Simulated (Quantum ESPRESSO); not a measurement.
Records of electronic-structure calculations.

## CdSe (F-43m): modes at Γ and the response to a field

Symmetry: F-43m, No. 216, cubic system. Conventional cell: a = 5.997 Å, b = 5.997 Å, c = 5.997 Å, α = 90.00°, β = 90.00°, γ = 90.00°. Nearest to Cd lie 4 Se at 2.60 Å. Nearest to Se lie 4 Cd at 2.60 Å. Farther neighbours and most contacts between anions are not listed.

```yaml
method: DFT LDA, scalar-relativistic, plane waves, GBRV ultrasoft pseudopotentials
program: Quantum ESPRESSO 7.5
settings_of_one_run: cutoff 50 Ry, 10×10×10 k-mesh, fixed occupations, response threshold 1.00e-18, field response on, q point (0, 0, 0)
notes: The field response is not converged in its k mesh. ε∞, the Born charges and what follows from them are probably not converged in the k mesh. These are harmonic frequencies at zero temperature: anharmonic shifts and linewidths and thermal expansion are left out. The structure comes from a database and need not be the phase that is stable at ambient conditions.
space_group_after_relaxation: F-43m
volume_per_atom: 27.0 Å³
gap_on_the_k_mesh: 0.382 eV
highest_optical_zone_centre_mode_no_lo_to_term: 178.4 cm⁻¹
highest_mode_moved_by_the_lo_to_term_probably_not_converged_in_the_k_mesh: 194.2 cm⁻¹
mean_high_frequency_dielectric_constant_probably_not_converged_in_the_k_mesh: 18.2
largest_born_charge_in_size_third_of_the_trace_probably_not_converged_in_the_k_mesh: 2.36 e
mean_static_dielectric_constant_probably_not_converged_in_the_k_mesh: 21.5
imaginary_optical_modes_at_the_zone_centre_no_q_mesh_in_this_session: none
```

At the LDA level the optical modes of CdSe (F-43m) at the zone centre (no LO-TO term) lie at 178 cm⁻¹. Along the directions run, the highest mode that the macroscopic field moves lies at 194 cm⁻¹.

Measured cost of this study's runs, whether or not they are used above (LDA, CdSe, 2 atoms), on shared hosts:

| program | run | k-mesh | cutoff | hardware | runs | wall time |
| --- | --- | --- | --- | --- | --- | --- |
| Quantum ESPRESSO's pw.x | SCF | 6×6×6 | 50 Ry | 4 MPI ranks of Arm Neoverse V1 | 1 | 5.5 s |
| Quantum ESPRESSO's pw.x | cell relaxation | 10×10×10 | 60 Ry | 4 MPI ranks of Arm Neoverse V1 | 2 | 60 to 99 s each |
| Quantum ESPRESSO's pw.x | SCF | 10×10×10 | 50 Ry | 4 MPI ranks of Arm Neoverse V1 | 7 | 14 to 26 s each |
| Quantum ESPRESSO's ph.x | phonons by linear response | 10×10×10 | 50 Ry | 4 MPI ranks of Arm Neoverse V1 | 6 | 3.6 to 4.4 min each |
| Quantum ESPRESSO's dynmat.x | zone-centre modes, IR and Raman | 10×10×10 | 50 Ry | 1 thread of Arm Neoverse V1 | 3 | 0.45 s each |
| Quantum ESPRESSO's dynmat.x | zone-centre modes, IR and Raman (altered settings) | 10×10×10 | 50 Ry | 1 thread of Arm Neoverse V1 | 1 | 0.45 s |

Each time is that of one step. Some steps read the files of earlier runs, which need not all be listed here.

[Host names and launcher messages were left out of these logs when they were recorded.]

[Logs are printed without paths, hosts, clocks, repeated set-up lines and the standing remarks that a program may print on its own settings, such as how far it seeks lower states.]

[Hosts, paths, dates, database ids (printed as entryN), source tags and the programs' standing remarks are cut or masked in the printed files.]
